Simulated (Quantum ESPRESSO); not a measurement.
# ZrPbO3 (Pm-3m): zone-centre phonons, part 2 of 3

Aim: the zone-centre modes of ZrPbO3 (Pm-3m).

Quantum ESPRESSO 7.5; DFT LDA, scalar-relativistic, plane waves, PseudoDojo norm-conserving pseudopotentials.

So far. Step 2 (A first look): A gap of 2.2 eV opens on this mesh, so the crystal is taken as an insulator; the start stands at -11 GPa. Step 4 (Ground state): The cell stands at -0.001 GPa, close enough for phonons. The relaxed cell has a = 4.108 Å (conventional setting).

## 5. Linear response at Γ

At q = 0 one unit cell holds all displacements; symmetry groups them into irreducible representations that are solved one by one. The response to a field gives ε∞ and the Born charges, which polar modes need.

Input file ph.in:

```
phonons
&inputph
   prefix = 'x'
   outdir = './tmp'
   fildyn = 'g.dyn'
   tr2_ph = 1.0d-18
   epsil = .true.
/
0.000000000000 0.000000000000 0.000000000000
```

Started as:

```sh
> OMP_NUM_THREADS=1 mpirun -n 4 ph.x -nk 4 -in ph.in > ph.out
```

The program printed:

```text
[banners, grids, parts of the stress and lines that vanish by symmetry left out]
[banner, memory and clock lines left out]
Program PHONON v.7.5

     ./tmp/x.save/

     IMPORTANT: XC functional enforced from input :
     Exchange-correlation= PW
                           (   1   4   0   0   0   0   0)
     Any further DFT definition will be discarded
     Please, verify this is what you really want

     G-vector sticks info

     Reading collected, re-writing distributed wavefunctions in ./tmp/

     Number and degeneracy of irreps per q-point
       N         xq(1)         xq(2)         xq(3)   N irreps
       1   0.000000000   0.000000000   0.000000000       5
        3   3   3   3   3

     Calculation of q =    0.0000000   0.0000000   0.0000000

     phonons

     bravais-lattice index     =            0
     lattice parameter (alat)  =       7.7626  a.u.
     unit-cell volume          =     467.7501 (a.u.)^3
     number of atoms/cell      =            5
     number of atomic types    =            3
     kinetic-energy cut-off    =      92.0000  Ry
     charge density cut-off    =     368.0000  Ry
     convergence threshold     =      1.0E-18
     beta                      =       0.7000
     number of iterations used =            4
     Exchange-correlation= PW
                           (   1   4   0   0   0   0   0)

     celldm(1)=    7.76255  celldm(2)=    0.00000  celldm(3)=    0.00000
     celldm(4)=    0.00000  celldm(5)=    0.00000  celldm(6)=    0.00000

     crystal axes: (cart. coord. in units of alat)
               a(1) = (  1.0000  0.0000  0.0000 )
               a(2) = (  0.0000  1.0000  0.0000 )
               a(3) = (  0.0000  0.0000  1.0000 )

     reciprocal axes: (cart. coord. in units 2 pi/alat)
               b(1) = (  1.0000  0.0000  0.0000 )
               b(2) = (  0.0000  1.0000  0.0000 )
               b(3) = (  0.0000  0.0000  1.0000 )

     Atoms inside the unit cell:

     Cartesian axes

     site n.  atom      mass           positions (alat units)
        1  Zr     91.2240   tau(    1) = (    0.00000    0.00000    0.00000  )
        2  Pb    207.2000   tau(    2) = (    0.50000    0.50000    0.50000  )
        3  O      15.9990   tau(    3) = (    0.50000    0.00000    0.00000  )
        4  O      15.9990   tau(    4) = (    0.00000    0.00000    0.50000  )
        5  O      15.9990   tau(    5) = (    0.00000    0.50000    0.00000  )

     Computing dynamical matrix for
                    q = (   0.0000000   0.0000000   0.0000000 )

     49 Sym.Ops. (with q -> -q+G )

     G cutoff =  561.6909  (  55707 G-vectors)     FFT grid: ( 48, 48, 48)
     number of k points=    35
                       cart. coord. in units 2pi/alat
        k(    1) = (   0.0000000   0.0000000   0.0000000), wk =   0.0039062
        k(    2) = (   0.0000000   0.0000000   0.1250000), wk =   0.0234375
        k(    3) = (   0.0000000   0.0000000   0.2500000), wk =   0.0234375
        [... further k-points left out ...]

     PseudoPot. # 1 for Zr read from file:
     ./pseudo/Zr.upf
     Pseudo is Norm-conserving + core correction, Zval = 12.0

     PseudoPot. # 2 for Pb read from file:
     ./pseudo/Pb.upf
     Pseudo is Norm-conserving + core correction, Zval = 14.0

     PseudoPot. # 3 for O  read from file:
     ./pseudo/O.upf
     Pseudo is Norm-conserving + core correction, Zval =  6.0

     Mode symmetry, O_h (m-3m)  point group:

     Electric field:
     Dielectric constant
     Born effective charges as d Force / d E

     Atomic displacements:
     There are    5 irreducible representations

     Representation     1      3 modes -  To be done

     Representation     2      3 modes -  To be done

     Representation     3      3 modes -  To be done

     Representation     4      3 modes -  To be done

     Representation     5      3 modes -  To be done

     Alpha used in Ewald sum =   2.8000

     Electric Fields Calculation

      iter #   1   av.it.:   8.1
      thresh= 1.000E-02 alpha_mix =  0.700 |ddv_scf|^2 =  1.183E-07

      [... iterations left out ...]
      iter #   9   av.it.:  14.8
      thresh= 2.355E-10 alpha_mix =  0.700 |ddv_scf|^2 =  2.369E-19

     End of electric fields calculation

          Dielectric constant in cartesian axis

          (       6.905153479       0.000000000       0.000000000 )
          (       0.000000000       6.905153479       0.000000000 )
          (       0.000000000       0.000000000       6.905153479 )

          Effective charges (d Force / dE) in cartesian axis without acoustic sum rule applied (asr)

           atom    1  Zr    Mean Z*:        5.92512
      Ex  (        5.92512        0.00000        0.00000 )
      Ey  (        0.00000        5.92512        0.00000 )
      Ez  (        0.00000        0.00000        5.92512 )
           atom    2  Pb    Mean Z*:        3.90383
      Ex  (        3.90383        0.00000        0.00000 )
      Ey  (        0.00000        3.90383        0.00000 )
      Ez  (        0.00000        0.00000        3.90383 )
           atom    3  O     Mean Z*:       -3.27682
      Ex  (       -4.86766        0.00000        0.00000 )
      Ey  (        0.00000       -2.48140        0.00000 )
      Ez  (        0.00000        0.00000       -2.48140 )
           atom    4  O     Mean Z*:       -3.27682
      Ex  (       -2.48140        0.00000        0.00000 )
      Ey  (        0.00000       -2.48140        0.00000 )
      Ez  (        0.00000        0.00000       -4.86766 )
           atom    5  O     Mean Z*:       -3.27682
      Ex  (       -2.48140        0.00000        0.00000 )
      Ey  (        0.00000       -4.86766        0.00000 )
      Ez  (        0.00000        0.00000       -2.48140 )

          Effective charges Sum: Mean:       -0.00149
             -0.00149        0.00000        0.00000
              0.00000       -0.00149        0.00000
              0.00000        0.00000       -0.00149

          Effective charges (d Force / dE) in cartesian axis with asr applied:
           atom    1  Zr    Mean Z*:        5.92542
      E*x (        5.92542        0.00000        0.00000 )
      E*y (        0.00000        5.92542        0.00000 )
      E*z (        0.00000        0.00000        5.92542 )
           atom    2  Pb    Mean Z*:        3.90413
      E*x (        3.90413        0.00000        0.00000 )
      E*y (        0.00000        3.90413        0.00000 )
      E*z (        0.00000        0.00000        3.90413 )
           atom    3  O     Mean Z*:       -3.27652
      E*x (       -4.86736        0.00000        0.00000 )
      E*y (        0.00000       -2.48110        0.00000 )
      E*z (        0.00000        0.00000       -2.48110 )
           atom    4  O     Mean Z*:       -3.27652
      E*x (       -2.48110        0.00000        0.00000 )
      E*y (        0.00000       -2.48110        0.00000 )
      E*z (        0.00000        0.00000       -4.86736 )
           atom    5  O     Mean Z*:       -3.27652
      E*x (       -2.48110        0.00000        0.00000 )
      E*y (        0.00000       -4.86736        0.00000 )
      E*z (        0.00000        0.00000       -2.48110 )

     Representation #   1 modes #   1   2   3

     Self-consistent Calculation

      iter #   1   av.it.:   7.8
      thresh= 1.000E-02 alpha_mix =  0.700 |ddv_scf|^2 =  4.725E-07

      [... iterations left out ...]
      iter #   8   av.it.:  15.6
      thresh= 2.283E-09 alpha_mix =  0.700 |ddv_scf|^2 =  9.286E-19

     End of self-consistent calculation

     Convergence has been achieved

     Representation #   2 modes #   4   5   6

     Self-consistent Calculation

      iter #   1   av.it.:   7.9
      thresh= 1.000E-02 alpha_mix =  0.700 |ddv_scf|^2 =  1.789E-06

      [... iterations left out ...]
      iter #   9   av.it.:  14.3
      thresh= 7.619E-10 alpha_mix =  0.700 |ddv_scf|^2 =  3.557E-19

     End of self-consistent calculation

     Convergence has been achieved

     Representation #   3 modes #   7   8   9

     Self-consistent Calculation

      iter #   1   av.it.:   8.0
      thresh= 1.000E-02 alpha_mix =  0.700 |ddv_scf|^2 =  9.036E-07

      [... iterations left out ...]
      iter #   9   av.it.:  14.9
      thresh= 3.802E-10 alpha_mix =  0.700 |ddv_scf|^2 =  1.084E-19

     End of self-consistent calculation

     Convergence has been achieved

     Representation #   4 modes #  10  11  12

     Self-consistent Calculation

      iter #   1   av.it.:   7.9
      thresh= 1.000E-02 alpha_mix =  0.700 |ddv_scf|^2 =  5.926E-07

      [... iterations left out ...]
      iter #   9   av.it.:  15.0
      thresh= 1.315E-10 alpha_mix =  0.700 |ddv_scf|^2 =  1.119E-19

     End of self-consistent calculation

     Convergence has been achieved

     Representation #   5 modes #  13  14  15

     Self-consistent Calculation

      iter #   1   av.it.:   7.6
      thresh= 1.000E-02 alpha_mix =  0.700 |ddv_scf|^2 =  1.886E-07

      [... iterations left out ...]
      iter #   7   av.it.:  15.4
      thresh= 2.126E-10 alpha_mix =  0.700 |ddv_scf|^2 =  6.408E-20

     End of self-consistent calculation

     Convergence has been achieved

     Number of q in the star =    1
     List of q in the star:
          1   0.000000000   0.000000000   0.000000000

          Dielectric constant in cartesian axis

          (       6.905153479       0.000000000       0.000000000 )
          (       0.000000000       6.905153479       0.000000000 )
          (       0.000000000       0.000000000       6.905153479 )

          Effective charges (d Force / dE) in cartesian axis without acoustic sum rule applied (asr)

           atom    1  Zr    Mean Z*:        5.92512
      Ex  (        5.92512        0.00000        0.00000 )
      Ey  (        0.00000        5.92512        0.00000 )
      Ez  (        0.00000        0.00000        5.92512 )
           atom    2  Pb    Mean Z*:        3.90383
      Ex  (        3.90383        0.00000        0.00000 )
      Ey  (        0.00000        3.90383        0.00000 )
      Ez  (        0.00000        0.00000        3.90383 )
           atom    3  O     Mean Z*:       -3.27682
      Ex  (       -4.86766        0.00000        0.00000 )
      Ey  (        0.00000       -2.48140        0.00000 )
      Ez  (        0.00000        0.00000       -2.48140 )
           atom    4  O     Mean Z*:       -3.27682
      Ex  (       -2.48140        0.00000        0.00000 )
      Ey  (        0.00000       -2.48140        0.00000 )
      Ez  (        0.00000        0.00000       -4.86766 )
           atom    5  O     Mean Z*:       -3.27682
      Ex  (       -2.48140        0.00000        0.00000 )
      Ey  (        0.00000       -4.86766        0.00000 )
      Ez  (        0.00000        0.00000       -2.48140 )

          Effective charges Sum: Mean:       -0.00149
             -0.00149        0.00000        0.00000
              0.00000       -0.00149        0.00000
              0.00000        0.00000       -0.00149

          Effective charges (d Force / dE) in cartesian axis with asr applied:
           atom    1  Zr    Mean Z*:        5.92542
      E*x (        5.92542        0.00000        0.00000 )
      E*y (        0.00000        5.92542        0.00000 )
      E*z (        0.00000        0.00000        5.92542 )
           atom    2  Pb    Mean Z*:        3.90413
      E*x (        3.90413        0.00000        0.00000 )
      E*y (        0.00000        3.90413        0.00000 )
      E*z (        0.00000        0.00000        3.90413 )
           atom    3  O     Mean Z*:       -3.27652
      E*x (       -4.86736        0.00000        0.00000 )
      E*y (        0.00000       -2.48110        0.00000 )
      E*z (        0.00000        0.00000       -2.48110 )
           atom    4  O     Mean Z*:       -3.27652
      E*x (       -2.48110        0.00000        0.00000 )
      E*y (        0.00000       -2.48110        0.00000 )
      E*z (        0.00000        0.00000       -4.86736 )
           atom    5  O     Mean Z*:       -3.27652
      E*x (       -2.48110        0.00000        0.00000 )
      E*y (        0.00000       -4.86736        0.00000 )
      E*z (        0.00000        0.00000       -2.48110 )

     Diagonalizing the dynamical matrix

     q = (    0.000000000   0.000000000   0.000000000 )

 **************************************************************************
     freq (    1) =      -4.247142 [THz] =    -141.669418 [cm-1]
     freq (    2) =      -4.247142 [THz] =    -141.669418 [cm-1]
     freq (    3) =      -4.247142 [THz] =    -141.669418 [cm-1]
     freq (    4) =      -0.081035 [THz] =      -2.703049 [cm-1]
     freq (    5) =      -0.081035 [THz] =      -2.703049 [cm-1]
     freq (    6) =      -0.081035 [THz] =      -2.703049 [cm-1]
     freq (    7) =       0.868429 [THz] =      28.967674 [cm-1]
     freq (    8) =       0.868429 [THz] =      28.967674 [cm-1]
     freq (    9) =       0.868429 [THz] =      28.967674 [cm-1]
     freq (   10) =       4.598265 [THz] =     153.381610 [cm-1]
     freq (   11) =       4.598265 [THz] =     153.381610 [cm-1]
     freq (   12) =       4.598265 [THz] =     153.381610 [cm-1]
     freq (   13) =      17.327939 [THz] =     577.997816 [cm-1]
     freq (   14) =      17.327939 [THz] =     577.997816 [cm-1]
     freq (   15) =      17.327939 [THz] =     577.997816 [cm-1]
 **************************************************************************

     Mode symmetry, O_h (m-3m)  point group:

     freq (   1-   3) =       -141.7  [cm-1]   --> T_1u G_15  G_4- I
     freq (   4-   6) =         -2.7  [cm-1]   --> T_1u G_15  G_4- I
     freq (   7-   9) =         29.0  [cm-1]   --> T_2u G_25  G_5-
     freq (  10-  12) =        153.4  [cm-1]   --> T_1u G_15  G_4- I
     freq (  13-  15) =        578.0  [cm-1]   --> T_1u G_15  G_4- I
```

Elapsed: 25 min, on 4 MPI ranks of Arm Neoverse V1, shared host.

This step gave:

| Item | Value |
| --- | --- |
| miss of the charge sum rule | 0.001510 e |
| largest acoustic frequency at the zone centre before the sum rule | -2.7 cm⁻¹ |
| highest optical zone-centre mode (no LO-TO term) | 578 cm⁻¹ |
| lowest optical zone-centre mode | -141.7 cm⁻¹ |
| mean high-frequency dielectric constant | 6.905 |
| largest Born charge in size (third of the trace) | 5.925 e |

Born charge (rows field, columns displacement), before the sum rule (e), principal values of the symmetric part by kind of site:

```tsv
atom	atoms with these values	low	middle	high	mean
Zr1	1	5.93	5.93	5.93	5.93
Pb2	1	3.90	3.90	3.90	3.90
O3	3	-4.87	-2.48	-2.48	-3.28
```

In full for Zr1:

```
5.93 0.00 0.00
0.00 5.93 0.00
0.00 0.00 5.93
```

High-frequency dielectric tensor:

```
6.91 0.00 0.00
0.00 6.91 0.00
0.00 0.00 6.91
```

The acoustic modes at Γ come out as far as 2.7 cm⁻¹ from zero, where they should vanish, a small numerical error; the Born charges miss their sum rule by 0.0015 e, which is good. The lowest optical mode is imaginary, 142i cm⁻¹, an instability at this level and on this k mesh.

## 6. Modes with the sum rule

A rigid shift of the crystal must cost nothing, but grids and finite bases break this; the acoustic sum rule is imposed before the matrix is diagonalised again. With Born charges the intensities follow; a static dielectric tensor has no meaning with imaginary modes.

Input file dynmat.in:

```
&input
   fildyn = 'g.dyn'
   asr = 'simple'
   fileig = 'dynmat.eig'
   lperm = .true.
/
```

Started as:

```sh
> dynmat.x -in dynmat.in > dynmat.out
```

The program printed:

```text
[banner, memory and clock lines left out]
Program DYNMAT v.7.5

     Reading Dynamical Matrix from file g.dyn
     ...Force constants read
     ...epsilon and Z* read
     A direction for q was not specified:TO-LO splitting will be absent

     Polarizability (A^3 units)
     multiply by 0.336884 for Clausius-Mossotti correction
        32.571565    0.000000    0.000000
         0.000000   32.571565    0.000000
         0.000000    0.000000   32.571565

     IR activities are in (D/A)^2/amu units

# mode   [cm-1]    [THz]      IR
    1   -141.50   -4.2421   25.8355
    2   -141.50   -4.2421   25.8355
    3   -141.50   -4.2421   25.8355
    4     -0.00   -0.0000    0.0000
    5     -0.00   -0.0000    0.0000
    6     -0.00   -0.0000    0.0000
    7     30.10    0.9024    0.0000
    8     30.10    0.9024    0.0000
    9     30.10    0.9024    0.0000
   10    153.42    4.5994   10.1527
   11    153.42    4.5994   10.1527
   12    153.42    4.5994   10.1527
   13    578.03   17.3290   26.5061
   14    578.03   17.3290   26.5061
   15    578.03   17.3290   26.5061

Electronic dielectric permittivity tensor (relative, adimensional)
         6.905153    0.000000    0.000000
         0.000000    6.905153    0.000000
         0.000000    0.000000    6.905153

 ... with zone-center polar mode contributions
        22.618811   -0.000000   -0.000000
        -0.000000   22.618811    0.000000
        -0.000000    0.000000   22.618811

[end of the log left out, with the tail of the file of modes that dynmat.x writes under the same name]
```

The job ended after 0.48 s (1 thread).

Read from the output:

- highest optical zone-centre mode (no LO-TO term): 578.0 cm⁻¹
- lowest optical zone-centre mode: -141.5 cm⁻¹

Unit eigenvectors of the mass-weighted matrix after the sum rule; no LO-TO term. The modes at Γ (shares of kinetic energy by element, %) (negative means imaginary):

```tsv
mode	frequency (cm⁻¹)	Zr %	Pb %	O %
1	-141.5	2	24	74
2	-141.5	2	24	74
3	-141.5	2	24	74
4	0.0	26	60	14
5	0.0	26	60	14
6	0.0	26	60	14
7	30.1	0	0	100
8	30.1	0	0	100
9	30.1	0	0	100
10	153.4	66	16	17
11	153.4	66	16	17
12	153.4	66	16	17
13	578.0	5	0	95
14	578.0	5	0	95
15	578.0	5	0	95
```

Displacements in mode 1 (-141.5 cm⁻¹), the largest set to 1:
```
Zr1  0.00  0.01  0.11
Pb2  0.00 -0.01 -0.23
O3   0.00  0.06  1.00
O4   0.00  0.06  0.42
O5   0.00  0.02  1.00
```

Displacements in mode 13 (578.0 cm⁻¹), the largest set to 1:
```
Zr1  0.00  0.00 -0.10
Pb2  0.00  0.00  0.00
O3   0.00  0.00 -0.19
O4   0.00  0.00  1.00
O5   0.00  0.00 -0.19
```

Degenerate modes summed, no LO-TO term; imaginary modes left out. Lines of the infrared spectrum (strongest = 100):

```tsv
position (cm⁻¹)	lines merged	IR intensity, relative
30	3	0.0
153	3	38
578	3	100
```

The rule also moves an optical mode by 1.1 cm⁻¹.

(Part 2 of 3 ends here.)

[Host names and launcher messages were left out of these logs when they were recorded.]

[Logs are printed without paths, hosts, clocks, repeated set-up lines and the standing remarks that a program may print on its own settings, such as how far it seeks lower states.]

[Hosts, paths, dates, database ids (printed as entryN), source tags and the programs' standing remarks are cut or masked in the printed files.]
